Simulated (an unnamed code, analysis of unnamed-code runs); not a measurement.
**Li3VO4 (Pmn2_1): V_O (site 2), q = +1**

Wanted: the geometry of V_O (site 2) at charge +1 in Li3VO4 (Pmn2_1), and the states that it brings. We take a cell of 64 host atoms with 1 O taken out.

Main program and level: unnamed code; plane-wave PAW DFT, LDA; relaxation and single points of a defect supercell at fixed charge in a uniform background.

### 1. Set-up

The cell holds 63 atoms: 24 Li, 8 V and 31 O. Its edges and angles: a = 9.480 Å, b = 9.480 Å, c = 9.480 Å, α = 98.5°, β = 111.6°, γ = 119.0°. It derives from Li3VO4 (space group Pmn2_1). Nearest the centre at fractional (0.373, 0.555, 0.318): V30 at 1.70 Å, Li5 at 1.92 Å, Li10 at 1.92 Å, Li20 at 1.94 Å, O62 at 2.76 Å, O45 at 2.81 Å, O50 at 2.81 Å, Li17 at 2.89 Å. The cell carries charge +1.

Screening for the image-charge correction: ε∞ = (3.25, 3.13, 3.33), ε0 = (6.65, 6.29, 7.70), from a response run on this crystal (DFPT, PBEsol) at that run's own cell.

The cell's shortest repeat is 9.5 Å.

The run is spin-polarised, with the moment locked to 1 μB.

### 2. Relaxing the atoms, LDA

Random displacements of about 0.08 Å break the site symmetry at the start, so that the relaxation can reach a distorted minimum if there is one. Forces are taken at the zone centre alone. The cell holds 1 electron fewer than the neutral one, with a uniform background that keeps it neutral on the whole. The electron count is odd, so at least one spin is unpaired; this run locks the moment at 1 μB.

qp1_M1.relax_smeared/input.yaml

```yaml
crystal:
  lattice:
    - [-6.18849639, 5.3281041, 4.81457782]
    - [6.18849639, -5.3281041, 4.81457782]
    - [6.18849639, 5.3281041, -4.81457782]
  atoms:
    - { symbol: Li, position: [0.33902081, 0.12914488, 0.45730093] }
    - { symbol: Li, position: [0.33902081, 0.62914488, 0.95730093] }
    - { symbol: Li, position: [0.83902081, 0.12914488, 0.95730093] }
    - { symbol: Li, position: [0.83902081, 0.62914488, 0.45730093] }
    - { symbol: Li, position: [0.42184395, 0.38171988, 0.29269907] }
    - { symbol: Li, position: [0.42184395, 0.88171988, 0.79269907] }
    - { symbol: Li, position: [0.92184395, 0.38171988, 0.79269907] }
    - { symbol: Li, position: [0.92184395, 0.88171988, 0.29269907] }
    - { symbol: Li, position: [0.42184395, 0.12914488, 0.04012407] }
    - { symbol: Li, position: [0.42184395, 0.62914488, 0.54012407] }
    - { symbol: Li, position: [0.92184395, 0.12914488, 0.54012407] }
    - { symbol: Li, position: [0.92184395, 0.62914488, 0.04012407] }
    - { symbol: Li, position: [0.33902081, 0.38171988, 0.70987593] }
    - { symbol: Li, position: [0.33902081, 0.88171988, 0.20987593] }
    - { symbol: Li, position: [0.83902081, 0.38171988, 0.20987593] }
    - { symbol: Li, position: [0.83902081, 0.88171988, 0.70987593] }
    - { symbol: Li, position: [0.09032445, 0.25564519, 0.33467926] }
    - { symbol: Li, position: [0.09032445, 0.75564519, 0.83467926] }
    - { symbol: Li, position: [0.59032445, 0.25564519, 0.83467926] }
    - { symbol: Li, position: [0.59032445, 0.75564519, 0.33467926] }
    - { symbol: Li, position: [0.17096593, 0.25564519, 0.91532074] }
    - { symbol: Li, position: [0.17096593, 0.75564519, 0.41532074] }
    - { symbol: Li, position: [0.67096593, 0.25564519, 0.41532074] }
    - { symbol: Li, position: [0.67096593, 0.75564519, 0.91532074] }
    - { symbol: V, position: [0.08521513, 0.00074878, 0.08446634] }
    - { symbol: V, position: [0.08521513, 0.50074878, 0.58446634] }
    - { symbol: V, position: [0.58521513, 0.00074878, 0.58446634] }
    - { symbol: V, position: [0.58521513, 0.50074878, 0.08446634] }
    - { symbol: V, position: [0.16628244, 0.00074878, 0.66553366] }
    - { symbol: V, position: [0.16628244, 0.50074878, 0.16553366] }
    - { symbol: V, position: [0.66628244, 0.00074878, 0.16553366] }
    - { symbol: V, position: [0.66628244, 0.50074878, 0.66553366] }
    - { symbol: O, position: [0.21600808, 0.16916639, 0.27390819] }
    - { symbol: O, position: [0.21600808, 0.66916639, 0.77390819] }
    - { symbol: O, position: [0.71600808, 0.16916639, 0.77390819] }
    - { symbol: O, position: [0.71600808, 0.66916639, 0.27390819] }
    - { symbol: O, position: [0.40996994, 0.32435988, 0.08561006] }
    - { symbol: O, position: [0.40996994, 0.82435988, 0.58561006] }
    - { symbol: O, position: [0.90996994, 0.32435988, 0.58561006] }
    - { symbol: O, position: [0.90996994, 0.82435988, 0.08561006] }
    - { symbol: O, position: [0.21600808, 0.44209989, 0.54684169] }
    - { symbol: O, position: [0.21600808, 0.94209989, 0.04684169] }
    - { symbol: O, position: [0.71600808, 0.44209989, 0.04684169] }
    - { symbol: O, position: [0.71600808, 0.94209989, 0.54684169] }
    - { symbol: O, position: [0.1452582, 0.44209989, 0.97609181] }
    - { symbol: O, position: [0.1452582, 0.94209989, 0.47609181] }
    - { symbol: O, position: [0.6452582, 0.44209989, 0.47609181] }
    - { symbol: O, position: [0.6452582, 0.94209989, 0.97609181] }
    - { symbol: O, position: [0.1452582, 0.16916639, 0.70315831] }
    - { symbol: O, position: [0.1452582, 0.66916639, 0.20315831] }
    - { symbol: O, position: [0.6452582, 0.16916639, 0.20315831] }
    - { symbol: O, position: [0.6452582, 0.66916639, 0.70315831] }
    - { symbol: O, position: [0.37265741, 0.05501311, 0.81764429] }
    - { symbol: O, position: [0.37265741, 0.55501311, 0.31764429] }
    - { symbol: O, position: [0.87265741, 0.05501311, 0.31764429] }
    - { symbol: O, position: [0.87265741, 0.55501311, 0.81764429] }
    - { symbol: O, position: [0.48736882, 0.05501311, 0.43235571] }
    - { symbol: O, position: [0.48736882, 0.55501311, 0.93235571] }
    - { symbol: O, position: [0.98736882, 0.05501311, 0.93235571] }
    - { symbol: O, position: [0.98736882, 0.55501311, 0.43235571] }
    - { symbol: O, position: [0.48874982, 0.32435988, 0.66438994] }
    - { symbol: O, position: [0.48874982, 0.82435988, 0.16438994] }
    - { symbol: O, position: [0.98874982, 0.32435988, 0.16438994] }
    - { symbol: O, position: [0.98874982, 0.82435988, 0.66438994] }
  supercell: [1, 1, 1]
  defects: [{ vacancy: 53 }]
total_charge: 1
basis:
  ecutwfc: 420
  xc_grid: 2
hamiltonian:
  xc: lda
kpoints:
  mp_grid: { grid: [1, 1, 1] }
magnetization:
  spin_polarized: true
  initial_magnetization: 1
  spin_locking: { lock_magnetization: hard }
scf:
  occupations: { method: fermi_dirac, width: 0.01 }
  max_iter: 60
output:
  forces: true
  charged_corrections: { epsilon: [3.25, 3.13, 3.33], static_epsilon: [6.65, 6.29, 7.7] }
relax:
  f_tol: 0.01
  max_steps: 80
  random_displacement: { amplitude: 0.08, seed: 7 }
checkpoint:
  write: "../qp1_M1.relax_smeared.run"
  compress: false
  write_wavefunctions: true
  write_every: 100000
```

Run with:

```bash
$ dft run input.yaml --threads 4 --pin off --max-ram 7536MiB --backend cpu --events-out ev --progress --plain --runs-dir out
```

Numbers of over 12 decimals in the logs are rounded to 6 here.

The program printed:

```text
[... repeated set-up lines and file paths are left out, and long positions are rounded to six places ...]
Engine: dft, x86_64-unknown-linux-gnu
Pseudopotentials: kind: paw
Pseudopotential: Li, paw, valence charge 3, recommended cutoff 420 eV (normal), Li.paw
Pseudopotential: V, paw, valence charge 13, recommended cutoff 420 eV (normal), V.paw
Pseudopotential: O, paw, valence charge 6, recommended cutoff 420 eV (normal), O.paw
Functional definition: SPW92
  exchange = slater_x
  correlation = pw_c
Crystal: 63 atoms, lattice volume = 635.003 Å³
Basis set: ecut = 420 eV, 12421 PW (Γ), exchange–correlation on 128×128×128 points (8 copies of the dense FFT grid, shifted against one another)
Bands: 244, of which v1, the nominal top of the filled ones, is band 181 counted from 1 (180 counted from 0)
Symmetry: 1 space group operations
k-points: 1
Non-local potential: Li, projectors of the file, l = 0: 3, l = 1: 2, l = 2: 1
Non-local potential: V, projectors of the file, l = 0: 3, l = 1: 2, l = 2: 3, l = 3: 1
Non-local potential: O, projectors of the file, l = 0: 2, l = 1: 2, l = 2: 1
PAW form: soft (Blöchl's): semilocal exchange-correlation on the pseudo side does not see the compensation charge
PAW frozen core: V, regenerated for the run's functional, and the local potential with it (the file was generated under x = pbe(κ = 0.804, μ = 0.219515), c = pbe(β = 0.066725))
PAW frozen core: O, regenerated for the run's functional, and the local potential with it (the file was generated under x = pbe(κ = 0.804, μ = 0.219515), c = pbe(β = 0.066725))
PAW one-centre angular grid: Li, 110 points (default); XC on 64 Gauss nodes
PAW one-centre angular grid: V, 590 points (default); XC on 64 Gauss nodes
PAW one-centre angular grid: O, 110 points (default); XC on 64 Gauss nodes
Initial density: superposition of atomic densities (chi_scale 0.1, normalization cell, long waves kept (reshape's long-wave potential 0.27 eV rms))
Starting moments: Σ|m| = 1 μB on 63 of 63 sites
Initial wavefunctions: pseudopotential atomic-orbital guess
Functional: x = slater, c = lda
SCF iter   1: F=—  HF=-44925.186822 eV  |F-HF|=—  |Δ(HF+E_count)|=         —  Δρ=3.58e-2 (↑3.58e-2 ↓3.47e-2)  dr2=3.42e1  dr2_m=1.08e-1  M=1.000 μB ∫|m|=1.027 μB  β_m=0.30  ethr=3.10e-3  ⟨swp⟩=5.0  Hψ=1584  notcnv=0  defer=36
preconditioner: auto → Resta (q_TF=auto, 2.483 Å⁻¹)  ε∞=5.1  [insulator: Δε(μ)=0.209 eV  Ē_g=11.528 eV  σ=0.010 eV  W_gap=1.00  n_scr=162 (ndim 8)  ℏωp=23.3 eV  f_vac=0.000  D(μ)=0.01/eV (n_scr^D=0)  ε∞_Penn≈5.1]
spin=Collinear: Resta preconditioning applied to the charge; magnetization (m = ρ↑ − ρ↓) channel mixes plain (no charge-response kernel on spin).
SCF iter   2: F=—  HF=-44963.409303 eV  |F-HF|=—  |Δ(HF+E_count)|=    3.82e1  Δρ=2.13e-2 (↑2.13e-2 ↓2.08e-2)  dr2=1.26e1  dr2_m=8.11e-2  M=1.000 μB ∫|m|=1.027 μB  β_m=0.49  ethr=3.10e-3  ⟨swp⟩=2.0  Hψ=870  notcnv=0  defer=116
SCF iter   3: F=—  HF=-45005.451491 eV  |F-HF|=—  |Δ(HF+E_count)|=    4.20e1  Δρ=9.02e-3 (↑9.02e-3 ↓9.00e-3)  dr2=2.27e0  dr2_m=2.76e-2  M=1.000 μB ∫|m|=1.029 μB  β_m=0.68  ethr=3.10e-3  ⟨swp⟩=2.5  Hψ=809  notcnv=0  defer=117
SCF iter   4: F=—  HF=-45009.622105 eV  |F-HF|=—  |Δ(HF+E_count)|=    4.17e0  Δρ=3.53e-3 (↑2.98e-3 ↓3.53e-3)  dr2=3.47e-1  dr2_m=2.91e-3  M=1.000 μB ∫|m|=1.070 μB  β_m=0.83  ethr=6.28e-4  ⟨swp⟩=2.0  Hψ=685  notcnv=0  defer=117
SCF iter   5: F=—  HF=-45009.676290 eV  |F-HF|=—  |Δ(HF+E_count)|=   5.42e-2  Δρ=1.57e-3 (↑1.57e-3 ↓9.53e-4)  dr2=3.69e-2  dr2_m=8.48e-4  M=1.000 μB ∫|m|=1.117 μB  β_m=0.76  ethr=9.61e-5  ⟨swp⟩=3.0  Hψ=946  notcnv=0  defer=114
SCF iter   6: F=—  HF=-45009.681527 eV  |F-HF|=—  |Δ(HF+E_count)|=         —  Δρ=7.31e-4 (↑7.31e-4 ↓6.60e-4)  dr2=1.28e-2  dr2_m=2.74e-4  M=1.000 μB ∫|m|=1.145 μB  β_m=0.76  ethr=1.02e-5  ⟨swp⟩=3.0  Hψ=867  notcnv=0  defer=114
Mixer restart at iter 6: flushing history
SCF iter   7: F=—  HF=-45009.686788 eV  |F-HF|=—  |Δ(HF+E_count)|=   5.26e-3  Δρ=2.90e-4 (↑2.90e-4 ↓2.87e-4)  dr2=1.29e-3  dr2_m=4.17e-5  M=1.000 μB ∫|m|=1.150 μB  β_m=0.74  ethr=3.55e-6  ⟨swp⟩=2.0  Hψ=793  notcnv=0  defer=114
SCF iter   8: F=—  HF=-45009.686431 eV  |F-HF|=—  |Δ(HF+E_count)|=   3.56e-4  Δρ=1.10e-4 (↑1.09e-4 ↓1.10e-4)  dr2=4.20e-4  dr2_m=8.35e-6  M=1.000 μB ∫|m|=1.151 μB  β_m=0.81  ethr=3.58e-7  ⟨swp⟩=2.0  Hψ=860  notcnv=0  defer=114
SCF iter   9: F=—  HF=-45009.686445 eV  |F-HF|=—  |Δ(HF+E_count)|=   1.34e-5  Δρ=4.07e-5 (↑3.72e-5 ↓4.07e-5)  dr2=5.57e-5  dr2_m=6.24e-7  M=1.000 μB ∫|m|=1.152 μB  β_m=0.90  ethr=1.16e-7  ⟨swp⟩=2.5  Hψ=736  notcnv=0  defer=114
SCF iter  10: F=—  HF=-45009.686445 eV  |F-HF|=—  |Δ(HF+E_count)|=   2.45e-7  Δρ=1.62e-5 (↑1.62e-5 ↓1.57e-5)  dr2=9.67e-6  dr2_m=5.65e-8  M=1.000 μB ∫|m|=1.152 μB  β_m=0.90  ethr=1.54e-8  ⟨swp⟩=2.0  Hψ=621  notcnv=0  defer=114
SCF iter  11: F=—  HF=-45009.686444 eV  |F-HF|=—  |Δ(HF+E_count)|=   7.89e-7  Δρ=1.43e-5 (↑1.43e-5 ↓1.40e-5)  dr2=6.30e-6  dr2_m=3.93e-9  M=1.000 μB ∫|m|=1.152 μB  β_m=0.82  ethr=2.68e-9  ⟨swp⟩=2.0  Hψ=847  notcnv=0  defer=114
SCF iter  12: F=—  HF=-45009.686444 eV  |F-HF|=—  |Δ(HF+E_count)|=   8.80e-8  Δρ=2.02e-6 (↑2.02e-6 ↓1.81e-6)  dr2=1.10e-7  dr2_m=5.30e-9  M=1.000 μB ∫|m|=1.152 μB  β_m=0.91  ethr=1.74e-9  ⟨swp⟩=2.0  Hψ=731  notcnv=0  defer=114
SCF iter  13: F=-45009.686444 eV  HF=-45009.686444 eV  |F-HF|=1.29e-7  |Δ(HF+E_count)|=   1.34e-8  Δρ=2.29e-6 (↑2.29e-6 ↓2.27e-6)  dr2=1.36e-7  dr2_m=1.45e-10  M=1.000 μB ∫|m|=1.152 μB  ethr=3.04e-11  ⟨swp⟩=1.0  Hψ=1339  notcnv=0
SCF 1 converged in 13 iterations: F = -45009.686444 eV  dr2 = 1.36e-7
  greatest PAW one-centre occupation: 1.000 electrons in one spin orbital (limit 2), on the Li atom at site 12 (counted from 0), in its partial waves of l = 0
relax step   1: F+E_penalty+E_count = -45009.68644414 eV  Δ(F+E_penalty+E_count) = +0.000e0 eV  max|allowed force component| = 6.507e0 eV/Å  Δτ_max = 0.0000 Å  (13 SCF iters, dr2 threshold 2.50e-6 eV, accepted)
[... the SCF cycles and remarks between the steps are left out from here to the last step ...]
relax step   2: F+E_penalty+E_count = -45012.49620290 eV  Δ(F+E_penalty+E_count) = -2.810e0 eV  max|allowed force component| = 2.829e0 eV/Å  Δτ_max = 0.1931 Å  (7 SCF iters, dr2 threshold 1.00e-4 eV, accepted)
relax step   3: F+E_penalty+E_count = -45013.51973610 eV  Δ(F+E_penalty+E_count) = -1.024e0 eV  max|allowed force component| = 8.001e-1 eV/Å  Δτ_max = 0.2000 Å  (7 SCF iters, dr2 threshold 1.00e-4 eV, accepted)
relax step   4: F+E_penalty+E_count = -45013.64119956 eV  Δ(F+E_penalty+E_count) = -1.215e-1 eV  max|allowed force component| = 1.238e-1 eV/Å  Δτ_max = 0.0827 Å  (7 SCF iters, dr2 threshold 5.12e-5 eV, accepted)
relax step   5: F+E_penalty+E_count = -45013.65366072 eV  Δ(F+E_penalty+E_count) = -1.246e-2 eV  max|allowed force component| = 7.601e-2 eV/Å  Δτ_max = 0.0493 Å  (7 SCF iters, dr2 threshold 9.58e-7 eV, accepted)
relax step   6: F+E_penalty+E_count = -45013.66218452 eV  Δ(F+E_penalty+E_count) = -8.524e-3 eV  max|allowed force component| = 2.586e-2 eV/Å  Δτ_max = 0.1142 Å  (8 SCF iters, dr2 threshold 3.61e-7 eV, accepted)
SCF iter   1: F=—  HF=-45013.661670 eV  |F-HF|=—  |Δ(HF+E_count)|=         —  Δρ=2.74e-4 (↑2.74e-4 ↓1.91e-4)  dr2=6.65e-4  dr2_m=7.43e-5  M=1.000 μB ∫|m|=1.177 μB  β_m=0.65  ethr=1.39e-6  ⟨swp⟩=4.0  Hψ=1147  notcnv=0  defer=118
SCF iter   2: F=—  HF=-45013.662645 eV  |F-HF|=—  |Δ(HF+E_count)|=   9.74e-4  Δρ=9.46e-5 (↑9.46e-5 ↓7.75e-5)  dr2=9.32e-5  dr2_m=1.03e-5  M=1.000 μB ∫|m|=1.177 μB  β_m=0.58  ethr=1.84e-7  ⟨swp⟩=2.0  Hψ=841  notcnv=0  defer=118
SCF iter   3: F=—  HF=-45013.662644 eV  |F-HF|=—  |Δ(HF+E_count)|=   5.44e-7  Δρ=2.70e-5 (↑2.70e-5 ↓2.53e-5)  dr2=1.42e-5  dr2_m=7.13e-7  M=1.000 μB ∫|m|=1.177 μB  β_m=0.68  ethr=2.58e-8  ⟨swp⟩=2.0  Hψ=773  notcnv=0  defer=118
SCF iter   4: F=—  HF=-45013.662645 eV  |F-HF|=—  |Δ(HF+E_count)|=   5.94e-7  Δρ=6.94e-6 (↑6.94e-6 ↓6.53e-6)  dr2=1.77e-6  dr2_m=1.21e-8  M=1.000 μB ∫|m|=1.177 μB  β_m=0.84  ethr=3.92e-9  ⟨swp⟩=2.0  Hψ=804  notcnv=0  defer=118
SCF iter   5: F=—  HF=-45013.662645 eV  |F-HF|=—  |Δ(HF+E_count)|=   3.86e-7  Δρ=2.47e-6 (↑2.47e-6 ↓2.34e-6)  dr2=1.90e-7  dr2_m=5.86e-10  M=1.000 μB ∫|m|=1.177 μB  β_m=0.90  ethr=4.91e-10  ⟨swp⟩=2.0  Hψ=829  notcnv=0  defer=118
SCF iter   6: F=—  HF=-45013.662645 eV  |F-HF|=—  |Δ(HF+E_count)|=   7.58e-9  Δρ=8.93e-7 (↑8.93e-7 ↓8.37e-7)  dr2=2.18e-8  dr2_m=5.24e-11  M=1.000 μB ∫|m|=1.177 μB  β_m=0.95  ethr=5.27e-11  ⟨swp⟩=2.0  Hψ=848  notcnv=0  defer=118
SCF iter   7: F=-45013.662645 eV  HF=-45013.662645 eV  |F-HF|=2.57e-8  |Δ(HF+E_count)|=   1.68e-8  Δρ=8.76e-7 (↑8.76e-7 ↓8.68e-7)  dr2=2.95e-8  dr2_m=4.56e-12  M=1.000 μB ∫|m|=1.177 μB  ethr=6.05e-12  ⟨swp⟩=1.0  Hψ=1344  notcnv=0
SCF 7 converged in 7 iterations: F = -45013.662645 eV  dr2 = 2.95e-8
relax step   7: F+E_penalty+E_count = -45013.66264500 eV  Δ(F+E_penalty+E_count) = -4.605e-4 eV  max|allowed force component| = 5.218e-3 eV/Å  Δτ_max = 0.0073 Å  (7 SCF iters, accepted)
NSCF: frozen V_eff on 1 k-points
the band table was solved once a step of the walk had ended and its energy, with any forces and stress, was formed, with the checks that follow a solve (1911 applications of the Hamiltonian). They found nothing against the state; [...]
SCF converged after 7 iterations
Stability checked in part: among states of this total moment the steps that led to this state did not find it unstable. No probe was made; neither looks for a lower state of another moment (fixed_total_moment; see scf.lower_state_search)
Magnetization: 1.0000 μB (181.0000 up, 180.0000 down)
Absolute magnetization: 1.1777 μB (∫|ρ↑−ρ↓|, with the PAW one-centre terms)
Spin contamination: 0.0051 ħ² per cell (⟨S²⟩ above its minimum at these occupations)
Per-site moments (μB) at R_I (Å): [(5.030692917778029e-5, 0.785067), (-7.937242494557086e-5, 0.784274), (-9.405526382271727e-5, 0.784700), [... 60 left out ...]
Free energy (F): -45013.662645 eV
Harris-Foulkes:  -45013.662645 eV  (|F-HF|=2.57e-8)
Internal energy: -45013.662645 eV  (E = F + TS)
E sigma→0 (E₀):  -45013.662645 eV
Fermi energy:    5.635283 (↑ 5.881037, ↓ 4.650378) eV
--- Per-component energies (eV) ---
  E_band       = -4821.850792
  E_kinetic    = 8654.202816
  E_local      = -28529.374594  (includes V_loc(G=0)·N_el)
  E_nonlocal   = 395.345584
  E_hartree    = 11092.057161
  E_xc         = -3543.592797
  E_vxc        = -4550.305559  (∫ρ·V_xc dr)
  E_paw        = -13481.651131  (= ΣΔE_a)
  E_vpaw       = -2975.908596  (= ΣTr[D̂ρ^β])
  E_aug_tail   = 0.079217  (compensation charges beyond the density's cutoff)
  E_ewald      = -19606.502666
  E_core_change = 5.773764  (= ΣΔE_core)
  E_smearing   = -0.000000  (= −TS)
  E_closure    = 0.000000  (closes the sum)
  E_deformation_potential = 15.701726  (in the stress; not in F)
  Σ components = -45013.662645   (vs F -45013.662645, Δ=0.00e0)
--- Forces (eV/Å), atoms counted from 1 ---
  atom   1  Li     0.00039568    -0.00035449     0.00046022
  atom   2  Li    -0.00001996     0.00101614     0.00077588
  [... 2 atoms left out ...]
  atom   5  Li     0.00043220    -0.00087069    -0.00019814
  [... 4 atoms left out ...]
  atom  10  Li    -0.00016988    -0.00054768    -0.00062959
  [... 6 atoms left out ...]
  atom  17  Li    -0.00007319    -0.00019128     0.00521801
  [... 2 atoms left out ...]
  atom  20  Li     0.00003415     0.00292796     0.00138288
  [... 9 atoms left out ...]
  atom  30  V     -0.00060138     0.00182990    -0.00364240
  [... 2 atoms left out ...]
  atom  33  O     -0.00013543    -0.00060012    -0.00199012
  [... 11 atoms left out ...]
  atom  45  O     -0.00028200    -0.00179244     0.00134668
  [... 4 atoms left out ...]
  atom  50  O      0.00054537    -0.00197168     0.00152212
  [... 10 atoms left out ...]
  atom  61  O      0.00006780    -0.00114810    -0.00275381
  atom  62  O      0.00001140     0.00173340     0.00496080
  [... 1 atom left out ...]
  max |Σ_I F_I| component: 1.05e-5 eV/Å
--- Charged-cell corrections in eV (Makov–Payne, q = +1.000 e, ε = [6.650, 6.290, 7.700]) ---
  F (periodic)     = -45013.662645  (uncorrected; the corrections below are reported, never added to it)
  E_corr1          = +0.351891  (monopole, q²α_M/2ε̄L, of the cell on which ε is isotropic)
  F Makov-Payne    = -45013.310754  (F + E_corr1; no measured alignment; for a localised charge, not one spread in a band: unchecked)
  no potential alignment in this run, which stands beside a crystal: run the host's input off dft write-host-input, and read the two finished runs by dft place-levels (neither reads a slab, a wire or a sheet, whose cell leaves a vacuum)
--- Band table (eV) ---
  k-point 0 ↑: bands = ["-59.4754", "-59.2903", "-59.2193", "-59.2191", [... 236 left out ...] "13.6532", "13.9146", "14.0581", "14.1493"]
  k-point 0 ↓: bands = ["-59.2866", "-59.2179", "-59.2176", "-59.1942", [... 236 left out ...] "13.6992", "13.9382", "14.1547", "14.1619"]
--- Relaxed structure (7 steps of the walk, 7 accepted, 0 SCFs on fresh bases) ---
  F+E_penalty+E_count = -45013.66264500 eV   max|allowed force component| = 5.218e-3 eV/Å
  atoms:
    - { symbol: Li, position: [0.337285, 0.128651, 0.458510] }
    - { symbol: Li, position: [0.337690, 0.629666, 0.952499] }
    [... 2 atoms left out ...]
    - { symbol: Li, position: [0.426520, 0.352797, 0.288557] }
    [... 4 atoms left out ...]
    - { symbol: Li, position: [0.426535, 0.639078, 0.574773] }
    [... 6 atoms left out ...]
    - { symbol: Li, position: [0.081448, 0.245268, 0.337284] }
    [... 2 atoms left out ...]
    - { symbol: Li, position: [0.650566, 0.812733, 0.338923] }
    [... 9 atoms left out ...]
    - { symbol: V, position: [0.144927, 0.497059, 0.148979] }
    [... 2 atoms left out ...]
    - { symbol: O, position: [0.212913, 0.170362, 0.274374] }
    [... 11 atoms left out ...]
    - { symbol: O, position: [0.144203, 0.441899, 0.971814] }
    [... 4 atoms left out ...]
    - { symbol: O, position: [0.144208, 0.673502, 0.203414] }
    [... 10 atoms left out ...]
    - { symbol: O, position: [0.480763, 0.821487, 0.160370] }
    - { symbol: O, position: [0.990194, 0.324139, 0.167164] }
    [... 1 atom left out ...]
```

The job ended after 26 s (4 threads of Intel Xeon 6975P-C (Granite Rapids), shared host; peak memory 1.4 GiB).

The steps of the relaxation:

| step | energy less that of the first step (eV) | largest force component (eV/Å) |
| --- | --- | --- |
| 1 | 0.0000 | 6.5069 |
| 2 | -2.8098 | 2.8286 |
| 3 | -3.8333 | 0.8001 |
| 4 | -3.9548 | 0.1238 |
| 5 | -3.9672 | 0.0760 |
| 6 | -3.9757 | 0.0259 |
| 7 | -3.9762 | 0.0052 |

The atoms that moved most (Å, from the sites as typed, ahead of the random displacement, the mean shift of all atoms taken out):

| atom | dx | dy | dz | length |
| --- | --- | --- | --- | --- |
| Li20 | 0.000 | 0.049 | 0.546 | 0.549 |
| Li5 | -0.240 | 0.167 | -0.095 | 0.308 |
| Li10 | 0.240 | 0.167 | -0.094 | 0.307 |
| V30 | 0.000 | -0.172 | -0.039 | 0.177 |
| O54 | 0.000 | 0.000 | -0.133 | 0.133 |
| Li17 | 0.000 | 0.032 | -0.103 | 0.108 |
| Li8 | -0.046 | 0.030 | 0.020 | 0.058 |
| Li11 | 0.046 | 0.030 | 0.020 | 0.058 |

The largest force component ends at 0.0052 eV/Å, within the tolerance of 0.01 eV/Å. The energy fell by 3.98 eV, counted from the randomly displaced start.

The atoms nearest to the centre after the run:

| atom | distance (Å) |
| --- | --- |
| V30 | 1.889 |
| Li5 | 2.215 |
| Li10 | 2.226 |
| Li20 | 2.486 |
| O62 | 2.749 |
| O45 | 2.841 |
| O50 | 2.848 |
| Li17 | 2.995 |

[end of part 1 of 2]

[Logs are printed without paths, hosts, clocks, repeated set-up lines and the standing remarks that a program may print on its own settings, such as how far it seeks lower states.]

[Hosts, paths, dates, database ids (printed as entryN), source tags and the programs' standing remarks are cut or masked in the printed files.]

[A defect's name tells the site on which it was built; relaxed atoms can leave that site.]

[For some hosts the program warned that the k-mesh of the response run may be too coarse for force constants and the static dielectric constant; such warnings are not shown here.]
